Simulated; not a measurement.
# The self-interstitial As_i (6-fold void) in AlAs (F-43m) at charge −3

Aim: the structure, spin and electronic states of As_i (6-fold void) in AlAs (F-43m) with charge −3. The model is a cell of 54 host atoms with 1 As put in.

Method: plane-wave PAW DFT, PBE; relaxation and single points of a defect supercell at fixed charge in a uniform background.

## (1) Starting point

The cell holds 55 atoms: 27 Al and 28 As. Cell: a = 12.150 Å, b = 12.150 Å, c = 12.150 Å, α = 60.0°, β = 60.0°, γ = 60.0°. It derives from AlAs (space group F-43m). Nearest the centre at fractional (0.208, 0.208, 0.708): As55 at 0.00 Å, As6 at 2.37 Å, Al23 at 2.37 Å, Al11 at 2.37 Å, As24 at 2.37 Å, As12 at 2.37 Å, Al29 at 2.37 Å, As22 at 3.72 Å. The cell carries charge −3.

Known beforehand: the electronic dielectric constant, 9.51, and the static one, 11.54, computed on the host (DFPT, PBEsol, on the r2SCAN cell), and a cell off the functional's own equilibrium shifts the ionic part.

The cell's shortest repeat is 12.2 Å.

## (2) Geometry, PBE

Random displacements of about 0.05 Å break the site symmetry at the start, so that the relaxation can reach a distorted minimum if there is one. Forces are taken at the zone centre alone. The cell holds 3 electrons more than the neutral one, with a uniform background that keeps it neutral on the whole.

qm3.relax_smeared/input.yaml reads:

```yaml
crystal:
  lattice:
    - [0.0, 8.59147359, 8.59147359]
    - [8.59147359, 0.0, 8.59147359]
    - [8.59147359, 8.59147359, 0.0]
  atoms:
    - { symbol: Al, position: [0.0, 0.0, 0.0] }
    - { symbol: As, position: [0.08333333, 0.08333333, 0.08333333] }
    - { symbol: Al, position: [0.0, 0.0, 0.33333333] }
    - { symbol: As, position: [0.08333333, 0.08333333, 0.41666667] }
    - { symbol: Al, position: [0.0, 0.0, 0.66666667] }
    - { symbol: As, position: [0.08333333, 0.08333333, 0.75] }
    - { symbol: Al, position: [0.0, 0.33333333, 0.0] }
    - { symbol: As, position: [0.08333333, 0.41666667, 0.08333333] }
    - { symbol: Al, position: [0.0, 0.33333333, 0.33333333] }
    - { symbol: As, position: [0.08333333, 0.41666667, 0.41666667] }
    - { symbol: Al, position: [0.0, 0.33333333, 0.66666667] }
    - { symbol: As, position: [0.08333333, 0.41666667, 0.75] }
    - { symbol: Al, position: [0.0, 0.66666667, 0.0] }
    - { symbol: As, position: [0.08333333, 0.75, 0.08333333] }
    - { symbol: Al, position: [0.0, 0.66666667, 0.33333333] }
    - { symbol: As, position: [0.08333333, 0.75, 0.41666667] }
    - { symbol: Al, position: [0.0, 0.66666667, 0.66666667] }
    - { symbol: As, position: [0.08333333, 0.75, 0.75] }
    - { symbol: Al, position: [0.33333333, 0.0, 0.0] }
    - { symbol: As, position: [0.41666667, 0.08333333, 0.08333333] }
    - { symbol: Al, position: [0.33333333, 0.0, 0.33333333] }
    - { symbol: As, position: [0.41666667, 0.08333333, 0.41666667] }
    - { symbol: Al, position: [0.33333333, 0.0, 0.66666667] }
    - { symbol: As, position: [0.41666667, 0.08333333, 0.75] }
    - { symbol: Al, position: [0.33333333, 0.33333333, 0.0] }
    - { symbol: As, position: [0.41666667, 0.41666667, 0.08333333] }
    - { symbol: Al, position: [0.33333333, 0.33333333, 0.33333333] }
    - { symbol: As, position: [0.41666667, 0.41666667, 0.41666667] }
    - { symbol: Al, position: [0.33333333, 0.33333333, 0.66666667] }
    - { symbol: As, position: [0.41666667, 0.41666667, 0.75] }
    - { symbol: Al, position: [0.33333333, 0.66666667, 0.0] }
    - { symbol: As, position: [0.41666667, 0.75, 0.08333333] }
    - { symbol: Al, position: [0.33333333, 0.66666667, 0.33333333] }
    - { symbol: As, position: [0.41666667, 0.75, 0.41666667] }
    - { symbol: Al, position: [0.33333333, 0.66666667, 0.66666667] }
    - { symbol: As, position: [0.41666667, 0.75, 0.75] }
    - { symbol: Al, position: [0.66666667, 0.0, 0.0] }
    - { symbol: As, position: [0.75, 0.08333333, 0.08333333] }
    - { symbol: Al, position: [0.66666667, 0.0, 0.33333333] }
    - { symbol: As, position: [0.75, 0.08333333, 0.41666667] }
    - { symbol: Al, position: [0.66666667, 0.0, 0.66666667] }
    - { symbol: As, position: [0.75, 0.08333333, 0.75] }
    - { symbol: Al, position: [0.66666667, 0.33333333, 0.0] }
    - { symbol: As, position: [0.75, 0.41666667, 0.08333333] }
    - { symbol: Al, position: [0.66666667, 0.33333333, 0.33333333] }
    - { symbol: As, position: [0.75, 0.41666667, 0.41666667] }
    - { symbol: Al, position: [0.66666667, 0.33333333, 0.66666667] }
    - { symbol: As, position: [0.75, 0.41666667, 0.75] }
    - { symbol: Al, position: [0.66666667, 0.66666667, 0.0] }
    - { symbol: As, position: [0.75, 0.75, 0.08333333] }
    - { symbol: Al, position: [0.66666667, 0.66666667, 0.33333333] }
    - { symbol: As, position: [0.75, 0.75, 0.41666667] }
    - { symbol: Al, position: [0.66666667, 0.66666667, 0.66666667] }
    - { symbol: As, position: [0.75, 0.75, 0.75] }
    - { symbol: As, position: [0.208333, 0.208333, 0.708333] }
  host:
    repeats: [3, 3, 3]
    atoms:
      - { symbol: Al, position: [0.0, 0.0, 0.0] }
      - { symbol: As, position: [0.25, 0.25, 0.25] }
total_charge: -3
basis:
  ecutwfc: 420
  xc_grid: 2
hamiltonian:
  xc: pbe
  pseudopotentials: { kind: paw, paw: { folder: soft_1 } }
kpoints:
  mp_grid: { grid: [1, 1, 1] }
scf:
  occupations: { method: fermi_dirac, width: 0.01 }
  max_iter: 60
output:
  forces: true
  charged_corrections:
    epsilon: 9.51
    static_epsilon: 11.54
    defect_position: [0.208333, 0.208333, 0.708333]
relax:
  f_tol: 0.01
  max_steps: 80
  random_displacement: { amplitude: 0.05, seed: 6928 }
checkpoint:
  write: "../qm3.relax_smeared.run"
  compress: false
  write_wavefunctions: true
  write_every: 100000
```

Started as:

```bash
$ dft run input.yaml --threads 4 --pin off --max-ram 7536MiB --backend cpu --events-out ev --progress --plain --runs-dir out
```

Numbers of over 12 decimals in the logs are rounded to 6 here.

The log of the run:

```text
[... repeated set-up lines and file paths are left out, and long positions are rounded to six places ...]
Engine: dft, aarch64-unknown-linux-gnu
Pseudopotentials: kind: paw
Pseudopotential: Al, paw, valence charge 3, recommended cutoff 420 eV (normal), soft_1/Al.paw
Pseudopotential: As, paw, valence charge 15, recommended cutoff 420 eV (normal), soft_1/As.paw
Functional definition: PBE
  parameter kappa = 0.804
  parameter beta = 0.066725
  exchange = pbe_x(kappa = kappa, mu = beta*pi^2/3)
  correlation = pbe_c(beta = beta)
Crystal: 55 atoms, lattice volume = 1268.332 Å³
Basis set: ecut = 420 eV, 24933 PW (Γ), exchange–correlation on 180×180×180 points (8 copies of the dense FFT grid, shifted against one another)
Bands: 307, of which v1, the nominal top of the filled ones, is band 252 counted from 1 (251 counted from 0)
Symmetry: 1 space group operations
k-points: 1
Non-local potential: Al, projectors of the file, l = 0: 2, l = 1: 2, l = 2: 1
Non-local potential: As, projectors of the file, l = 0: 2, l = 1: 2, l = 2: 3, l = 3: 1
PAW form: soft (Blöchl's): semilocal exchange-correlation on the pseudo side does not see the compensation charge
PAW one-centre angular grid: Al, 110 points (default); XC on 64 Gauss nodes
PAW one-centre angular grid: As, 590 points (default); XC on 64 Gauss nodes
Initial density: superposition of atomic densities (chi_scale 0.1, normalization cell, long waves kept (reshape's long-wave potential 0.06 eV rms))
Initial wavefunctions: pseudopotential atomic-orbital guess
Functional: x = pbe(κ = 0.804, μ = 0.219515), c = pbe(β = 0.066725)
SCF iter   1: F=—  HF=-150475.733936 eV  |F-HF|=—  |Δ(HF+E_count)|=         —  Δρ=3.92e-2  dr2=1.76e1  ethr=3.10e-3  ⟨swp⟩=6.0  Hψ=1134  notcnv=0  defer=19
preconditioner: auto → Resta (q_TF=auto, 2.339 Å⁻¹)  ε∞=4.7  [insulator: Δε(μ)=0.132 eV  Ē_g=8.139 eV  σ=0.010 eV  W_gap=1.00  n_scr=282 (ndim 8)  ℏωp=15.6 eV  f_vac=0.000  D(μ)=0.55/eV (n_scr^D=0)  ε∞_Penn≈4.7]
SCF iter   2: F=—  HF=-150473.662020 eV  |F-HF|=—  |Δ(HF+E_count)|=    2.07e0  Δρ=2.34e-2  dr2=6.39e0  ethr=3.10e-3  ⟨swp⟩=2.0  Hψ=366  notcnv=0  defer=42
SCF iter   3: F=—  HF=-150472.595751 eV  |F-HF|=—  |Δ(HF+E_count)|=    1.07e0  Δρ=2.58e-3  dr2=1.44e-1  ethr=1.27e-3  ⟨swp⟩=3.0  Hψ=530  notcnv=0  defer=42
SCF iter   4: F=—  HF=-150472.642438 eV  |F-HF|=—  |Δ(HF+E_count)|=   4.67e-2  Δρ=1.20e-3  dr2=2.75e-2  ethr=2.85e-5  ⟨swp⟩=4.0  Hψ=543  notcnv=0  defer=42
SCF iter   5: F=—  HF=-150472.665973 eV  |F-HF|=—  |Δ(HF+E_count)|=   2.35e-2  Δρ=4.83e-4  dr2=1.12e-2  ethr=5.46e-6  ⟨swp⟩=3.0  Hψ=542  notcnv=0  defer=42
SCF iter   6: F=—  HF=-150472.667525 eV  |F-HF|=—  |Δ(HF+E_count)|=   1.55e-3  Δρ=1.86e-4  dr2=1.48e-3  ethr=2.22e-6  ⟨swp⟩=3.0  Hψ=522  notcnv=0  defer=42
SCF iter   7: F=—  HF=-150472.668390 eV  |F-HF|=—  |Δ(HF+E_count)|=   8.65e-4  Δρ=8.01e-5  dr2=3.29e-4  ethr=2.93e-7  ⟨swp⟩=2.0  Hψ=563  notcnv=0  defer=42
SCF iter   8: F=—  HF=-150472.668438 eV  |F-HF|=—  |Δ(HF+E_count)|=   4.80e-5  Δρ=2.85e-5  dr2=1.60e-5  ethr=6.52e-8  ⟨swp⟩=2.0  Hψ=517  notcnv=0  defer=42
SCF iter   9: F=—  HF=-150472.668452 eV  |F-HF|=—  |Δ(HF+E_count)|=   1.41e-5  Δρ=1.01e-5  dr2=2.62e-6  ethr=4.96e-10  ⟨swp⟩=5.0  Hψ=1070  notcnv=0
SCF iter  10: F=-150472.668454 eV  HF=-150472.668454 eV  |F-HF|=1.66e-7  |Δ(HF+E_count)|=   1.82e-6  Δρ=3.97e-6  dr2=4.54e-7  ethr=4.96e-10  ⟨swp⟩=4.0  Hψ=1068  notcnv=0
SCF 1 converged in 10 iterations: F = -150472.668454 eV  dr2 = 4.54e-7
  greatest PAW one-centre occupation: 0.999 electrons in one spin orbital (limit 2), on the As atom at site 54 (counted from 0), in its partial waves of l = 2
relax step   1: F+E_penalty+E_count = -150472.66845437 eV  Δ(F+E_penalty+E_count) = +0.000e0 eV  max|allowed force component| = 3.986e0 eV/Å  Δτ_max = 0.0000 Å  (10 SCF iters, dr2 threshold 2.50e-6 eV, accepted)
[... the SCF cycles and remarks between the steps are left out from here to the last step ...]
relax step   2: F+E_penalty+E_count = -150474.83212821 eV  Δ(F+E_penalty+E_count) = -2.164e0 eV  max|allowed force component| = 1.376e0 eV/Å  Δτ_max = 0.1985 Å  (6 SCF iters, dr2 threshold 1.00e-4 eV, accepted)
relax step   3: F+E_penalty+E_count = -150475.21587427 eV  Δ(F+E_penalty+E_count) = -3.837e-1 eV  max|allowed force component| = 3.208e-1 eV/Å  Δτ_max = 0.2000 Å  (5 SCF iters, dr2 threshold 1.00e-4 eV, accepted)
relax step   4: F+E_penalty+E_count = -150475.30837287 eV  Δ(F+E_penalty+E_count) = -9.250e-2 eV  max|allowed force component| = 1.983e-1 eV/Å  Δτ_max = 0.1296 Å  (6 SCF iters, dr2 threshold 6.43e-6 eV, accepted)
relax step   5: F+E_penalty+E_count = -150475.38036042 eV  Δ(F+E_penalty+E_count) = -7.199e-2 eV  max|allowed force component| = 1.571e-1 eV/Å  Δτ_max = 0.1130 Å  (6 SCF iters, dr2 threshold 2.46e-6 eV, accepted)
relax step   6: F+E_penalty+E_count = -150475.44798896 eV  Δ(F+E_penalty+E_count) = -6.763e-2 eV  max|allowed force component| = 1.263e-1 eV/Å  Δτ_max = 0.2000 Å  (6 SCF iters, dr2 threshold 9.43e-6 eV, accepted)
relax step   7: F+E_penalty+E_count = -150475.49805378 eV  Δ(F+E_penalty+E_count) = -5.006e-2 eV  max|allowed force component| = 2.827e-1 eV/Å  Δτ_max = 0.1785 Å  (6 SCF iters, dr2 threshold 1.00e-5 eV, accepted)
relax step   8: F+E_penalty+E_count = -150475.59271015 eV  Δ(F+E_penalty+E_count) = -9.466e-2 eV  max|allowed force component| = 2.995e-1 eV/Å  Δτ_max = 0.2000 Å  (5 SCF iters, dr2 threshold 5.17e-5 eV, accepted)
relax step   9: F+E_penalty+E_count = -150475.66082204 eV  Δ(F+E_penalty+E_count) = -6.811e-2 eV  max|allowed force component| = 1.337e-1 eV/Å  Δτ_max = 0.1924 Å  (5 SCF iters, dr2 threshold 8.97e-5 eV, accepted)
relax step  10: F+E_penalty+E_count = -150475.67664550 eV  Δ(F+E_penalty+E_count) = -1.582e-2 eV  max|allowed force component| = 9.731e-3 eV/Å  Δτ_max = 0.0625 Å  (6 SCF iters, dr2 threshold 3.57e-6 eV, accepted)
relax step  11: F+E_penalty+E_count = -150475.67664568 eV  Δ(F+E_penalty+E_count) = -1.806e-7 eV  max|allowed force component| = 9.762e-3 eV/Å  Δτ_max = 0.0000 Å  (3 SCF iters, accepted)
relax step  12: F+E_penalty+E_count = -150475.67603823 eV  Δ(F+E_penalty+E_count) = +6.074e-4 eV  max|allowed force component| = 4.491e-2 eV/Å  Δτ_max = 0.0275 Å  (7 SCF iters, rejected (line search))
relax step  13: F+E_penalty+E_count = -150475.67695449 eV  Δ(F+E_penalty+E_count) = -3.088e-4 eV  max|allowed force component| = 1.659e-2 eV/Å  Δτ_max = 0.0118 Å  (6 SCF iters, accepted)
relax step  14: F+E_penalty+E_count = -150475.67707115 eV  Δ(F+E_penalty+E_count) = -1.167e-4 eV  max|allowed force component| = 3.383e-4 eV/Å  Δτ_max = 0.0018 Å  (4 SCF iters, dr2 threshold 2.75e-7 eV, accepted)
iter 1 solved again at ethr=4.78e-11 eV; its pass at ethr=3.10e-3 eV (dr2=2.41e-7 eV) is discarded
SCF iter   1: F=—  HF=-150475.677137 eV  |F-HF|=—  |Δ(HF+E_count)|=         —  Δρ=3.38e-6  dr2=2.40e-7  ethr=4.78e-11  ⟨swp⟩=1.0  Hψ=856  notcnv=0  defer=48
SCF iter   2: F=-150475.677071 eV  HF=-150475.677071 eV  |F-HF|=3.78e-9  |Δ(HF+E_count)|=   6.58e-5  Δρ=1.70e-6  dr2=4.00e-8  ethr=1.98e-11  ⟨swp⟩=3.0  Hψ=942  notcnv=0
SCF 15 converged in 2 iterations: F = -150475.677071 eV  dr2 = 4.00e-8
relax step  15: F+E_penalty+E_count = -150475.67707132 eV  Δ(F+E_penalty+E_count) = -1.650e-7 eV  max|allowed force component| = 3.256e-4 eV/Å  Δτ_max = 0.0000 Å  (2 SCF iters, accepted)
NSCF: frozen V_eff on 1 k-points
the band table was solved once a step of the walk had ended and its energy, with any forces and stress, was formed, with the checks that follow a solve (1154 applications of the Hamiltonian). They found nothing against the state; [...]
SCF converged after 2 iterations
Free energy (F): -150475.677071 eV
Harris-Foulkes:  -150475.677071 eV  (|F-HF|=3.78e-9)
Internal energy: -150475.677071 eV  (E = F + TS)
E sigma→0 (E₀):  -150475.677071 eV
Fermi energy:    7.320111 eV
--- Per-component energies (eV) ---
  E_band       = -7545.469470
  E_kinetic    = 3418.357449
  E_local      = -67491.085829  (includes V_loc(G=0)·N_el)
  E_nonlocal   = -10740.804668
  E_hartree    = 36706.181993
  E_xc         = -3024.126670
  E_vxc        = -2898.702474  (∫ρ·V_xc dr)
  E_paw        = -69055.900026  (= ΣΔE_a)
  E_vpaw       = -3245.599030  (= ΣTr[D̂ρ^β])
  E_aug_tail   = -0.000190  (compensation charges beyond the density's cutoff)
  E_ewald      = -40288.299132
  E_smearing   = -0.000000  (= −TS)
  E_closure    = 0.000000  (closes the sum)
  E_deformation_potential = -37.504910  (in the stress; not in F)
  Σ components = -150475.677071   (vs F -150475.677071, Δ=0.00e0)
--- Forces (eV/Å), atoms counted from 1 ---
  atom   1  Al    -0.00011453    -0.00005890    -0.00002208
  atom   2  As    -0.00005208    -0.00005183    -0.00000718
  [... 3 atoms left out ...]
  atom   6  As    -0.00002340    -0.00008322    -0.00008988
  [... 3 atoms left out ...]
  atom  10  As     0.00016221     0.00021701    -0.00013163
  atom  11  Al     0.00010859     0.00005397    -0.00009856
  atom  12  As     0.00024072    -0.00012034     0.00003456
  [... 9 atoms left out ...]
  atom  22  As     0.00031645     0.00016414    -0.00020588
  atom  23  Al    -0.00008145    -0.00000863    -0.00011109
  atom  24  As     0.00000040     0.00025712     0.00011086
  [... 4 atoms left out ...]
  atom  29  Al     0.00010328     0.00000244     0.00005294
  [... 25 atoms left out ...]
  atom  55  As    -0.00016290    -0.00015480     0.00001097
  max |Σ_I F_I| component: 9.05e-6 eV/Å
--- Charged-cell corrections in eV (Makov–Payne, q = -3.000 e, ε = 11.540) ---
  F (periodic)     = -150475.677071  (uncorrected; the corrections below are reported, never added to it)
  E_corr1          = +1.498260  (monopole, q²α_M/2εL)
  F Makov-Payne    = -150474.178812  (F + E_corr1; no measured alignment; for a localised charge, not one spread in a band: unchecked)
  no potential alignment in this run, which stands beside a crystal: run the host's input off dft write-host-input, and read the two finished runs by dft place-levels (neither reads a slab, a wire or a sheet, whose cell leaves a vacuum)
--- Band table (eV) ---
  k-point 0: bands = ["-28.4814", "-28.4814", "-28.4814", "-28.4734", [... 299 left out ...] "11.8078", "12.0410", "12.0411", "12.0411"]
--- Relaxed structure (15 steps of the walk, 14 accepted, 0 SCFs on fresh bases) ---
  F+E_penalty+E_count = -150475.67707132 eV   max|allowed force component| = 3.256e-4 eV/Å
  atoms:
    - { symbol: Al, position: [-0.003918, -0.003464, 0.003770] }
    - { symbol: As, position: [0.082632, 0.083084, 0.084185] }
    [... 3 atoms left out ...]
    - { symbol: As, position: [0.071313, 0.071764, 0.763377] }
    [... 3 atoms left out ...]
    - { symbol: As, position: [0.071309, 0.426546, 0.408582] }
    - { symbol: Al, position: [0.004557, 0.330535, 0.667355] }
    - { symbol: As, position: [0.071316, 0.426528, 0.763374] }
    [... 9 atoms left out ...]
    - { symbol: As, position: [0.426094, 0.071764, 0.408581] }
    - { symbol: Al, position: [0.330083, 0.005010, 0.667356] }
    - { symbol: As, position: [0.426076, 0.071766, 0.763375] }
    [... 4 atoms left out ...]
    - { symbol: Al, position: [0.330086, 0.330535, 0.667354] }
    [... 25 atoms left out ...]
    - { symbol: As, position: [0.248703, 0.249156, 0.585973] }
```

It took 3.6 min on 4 threads of Arm Neoverse N1, shared host; peak memory 1.6 GiB; 14 min of CPU time.

Step by step:

```
step  energy less that of the first step (eV)  largest force component (eV/Å)
   1                                   0.0000                          3.9858
   2                                  -2.1637                          1.3756
   3                                  -2.5474                          0.3208
   4                                  -2.6399                          0.1983
   5                                  -2.7119                          0.1571
   6                                  -2.7795                          0.1263
   7                                  -2.8296                          0.2827
   8                                  -2.9243                          0.2995
   9                                  -2.9924                          0.1337
  10                                  -3.0082                          0.0097
  11                                  -3.0082                          0.0098
  12                                  -3.0076                          0.0449
  13                                  -3.0085                          0.0166
  14                                  -3.0086                          0.0003
  15                                  -3.0086                          0.0003
```

Relaxation step 12 was tried and not accepted.

The atoms that moved most (Å, from the sites as typed, ahead of the random displacement, the mean shift of all atoms taken out):

```
atom      dx      dy      dz  length
As55  -0.703  -0.703   0.703   1.218
 As6   0.013   0.013  -0.197   0.198
As24   0.013   0.197  -0.013   0.198
As12   0.197   0.013  -0.013   0.198
As10   0.013  -0.171  -0.013   0.172
As28   0.013   0.013   0.171   0.172
As22  -0.171   0.013  -0.013   0.172
Al27   0.047   0.046  -0.047   0.081
```

The largest force component ends at 0.0003 eV/Å, within the tolerance of 0.01 eV/Å. The energy fell by 3.01 eV, counted from the randomly displaced start.

Neighbours of As55 at the end:

```
atom  distance (Å)
Al27         2.422
Al29         2.422
Al23         2.422
Al11         2.422
As12         3.048
As24         3.048
 As6         3.048
As28         3.048
As22         3.048
As10         3.048
```

(Part 1 of 2 ends here.)

[Logs are printed without paths, hosts, clocks, repeated set-up lines and the standing remarks that a program may print on its own settings, such as how far it seeks lower states.]

[Hosts, paths, dates, database ids (printed as entryN), source tags and the programs' standing remarks are cut or masked in the printed files.]

[A defect's name tells the site on which it was built; relaxed atoms can leave that site.]

[For some hosts the program warned that the k-mesh of the response run may be too coarse for force constants and the static dielectric constant; such warnings are not shown here.]
